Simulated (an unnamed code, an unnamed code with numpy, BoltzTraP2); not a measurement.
Records of electronic-structure calculations.

```cif
data_cd2ses
_symmetry_space_group_name_H-M 'P3m1'
_symmetry_Int_Tables_number 156
_cell_length_a 4.1650
_cell_length_b 4.1650
_cell_length_c 6.8095
_cell_angle_alpha 90.000
_cell_angle_beta 90.000
_cell_angle_gamma 120.000
_cell_volume 102.30
loop_
_atom_site_label
_atom_site_type_symbol
_atom_site_symmetry_multiplicity
_atom_site_Wyckoff_symbol
_atom_site_fract_x
_atom_site_fract_y
_atom_site_fract_z
_atom_site_occupancy
Cd1 Cd 1 a 0.00000 0.00000 0.48823 1
Cd2 Cd 1 b 0.33333 0.66667 0.01094 1
Se1 Se 1 b 0.33333 0.66667 0.62747 1
S1 S 1 a 0.00000 0.00000 0.12135 1
_calc_subject 'What limits the mobility in Cd2SeS'
_calc_method 'DFT PBEsol+D3(BJ), scalar-relativistic, plane waves, PAW'
_calc_program 'unnamed code and the unnamed code with numpy post-processing'
_calc_settings_of_one_run 'cutoff 420 eV, 9×9×4 k-mesh, fixed occupations'
_calc_cost '3 runs, 2 min in all on 2 threads of AMD EPYC 9R45, shared host (the runs of this entry)'
_calc_notes 'The continuum model cannot tell whether a carrier traps itself on a few atoms, as holes do in many halides and oxides. Two models stand side by side: the polaron model dresses the carrier and counts polar modes alone, while the relaxation-time model keeps the bare mass and adds acoustic and impurity scattering, so their mobilities need not agree. Hellwarth’s formula also reads low where kT is well under the phonon energy, by about 3kT/2ħω. These are closed-form models on parabolic, isotropic bands, good for trends. They leave out intervalley, optical deformation and piezoelectric scattering, so where polar coupling is weak the mobilities can be several times too high, for holes up to ten times. Semilocal functionals usually give gaps that are too small, and light masses that are too light along with them. Spin–orbit coupling is left out, which can shift and split bands of the heavier elements.'
_calc_electron_polaron 'α = 0.262, binding 8.41 meV, Hellwarth mobility (polar modes) 1550 cm²/Vs at 300 K'
_calc_hole_polaron 'α = 0.88, binding 28.5 meV, Hellwarth mobility (polar modes) 37.5 cm²/Vs at 300 K'
_calc_electron_mobility_model_300_k_1e17_cm_minus3 '1410 cm²/Vs'
_calc_hole_mobility_model_300_k_1e17_cm_minus3 '45 cm²/Vs'
_calc_electron_hydrogenic_level '11.8 meV, effective-mass donor or acceptor, conductivity mass and static constant'
_calc_electron_bohr_radius '60.8 Å'
_calc_froehlich_estimate_of_the_gap_shift '-36.3 meV, zero-point, weak-coupling estimate'
```

[Launcher and loader lines and one remark on files are left out of these logs.]

[Logs are printed without paths, hosts, clocks, repeated set-up lines and the standing remarks that a program may print on its own settings, such as how far it seeks lower states.]

[Hosts, paths, dates, database ids (printed as entryN), source tags and the programs' standing remarks are cut or masked in the printed files.]
